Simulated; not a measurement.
An input for the program (CdMoO4 (I4_1/a)):

```yaml
crystal:
  lattice:
    - [-2.578, 2.578, 5.598]
    - [2.578, -2.578, 5.598]
    - [2.578, 2.578, -5.598]
  atoms:
    - { symbol: Cd, position: [0.75, 0.25, 0.5] }
    - { symbol: Cd, position: [0.0, 0.0, 0.0] }
    - { symbol: Mo, position: [0.25, 0.75, 0.5] }
    - { symbol: Mo, position: [0.5, 0.5, 0.0] }
    - { symbol: O, position: [0.0069584136, 0.907320453, 0.5872757431] }
    - { symbol: O, position: [0.657320453, 0.57004471, 0.4003620394] }
    - { symbol: O, position: [0.32004471, 0.4196826705, 0.4127242569] }
    - { symbol: O, position: [0.1696826705, 0.2569584136, 0.5996379606] }
    - { symbol: O, position: [0.7430415864, 0.342679547, 0.9127242569] }
    - { symbol: O, position: [0.092679547, 0.67995529, 0.0996379606] }
    - { symbol: O, position: [0.42995529, 0.8303173295, 0.0872757431] }
    - { symbol: O, position: [0.5803173295, 0.9930415864, 0.9003620394] }
kpoints:
  mp_grid: { grid: [2, 2, 2] }
  band_path:
    path:
      - [0.0, 0.0, 0.0]
      - [0.0, 0.0, 0.5]
      - [0.25, 0.25, 0.25]
      - [0.0, 0.5, 0.0]
      - [0.5, 0.5, -0.5]
      - [0.30302004, 0.69697996, -0.30302004]
      - [-0.30302004, 0.30302004, 0.30302004]
      - [-0.10604008, 0.10604008, 0.5]
      - [0.0, 0.0, 0.1]
      - [0.25, 0.25, -0.25]
      - [0.15, 0.15, -0.15]
    npoints: 1
hamiltonian:
  xc: hse06
scf:
  occupations: { method: fixed }
  n_extra_bands: 8
output:
  eigenvalues: true
```

```sh
dft run input.yaml --threads 3 --pin off --max-ram 92160MiB --backend cuda --events-out ev --progress --plain --runs-dir out --devices 1 --max-vram 13GiB
```

Question: How long will it take on 1 × NVIDIA H100 80GB HBM3 (shared by 6 runs) with 3 threads of AMD EPYC 7R13 (Zen 3), shared host, and how much memory?

It took 40 s; on shared hardware allow 20 s to 79 s. Peak host memory was 1.3 GiB. The sizes that set the cost: 2899 plane waves a state, 4 irreducible k points and 15 SCF cycles.

Exact exchange couples every pair of k points and filled bands, so it costs far more than a semilocal run.

[Paths, hosts, dates, memory and timing lines, banners, echoed tables and standing remarks are left out of the program output.]

[Logs are printed without paths, hosts, clocks, repeated set-up lines and the standing remarks that a program may print on its own settings, such as how far it seeks lower states.]

[Runs of the session that timed out or met a known fault of the program may be left out.]

[Cells called generated may have been cut or substituted from an entry of the Crystallography Open Database or the Materials Project.]

[Hosts, paths, dates, database ids (printed as entryN), source tags and the programs' standing remarks are cut or masked in the printed files.]
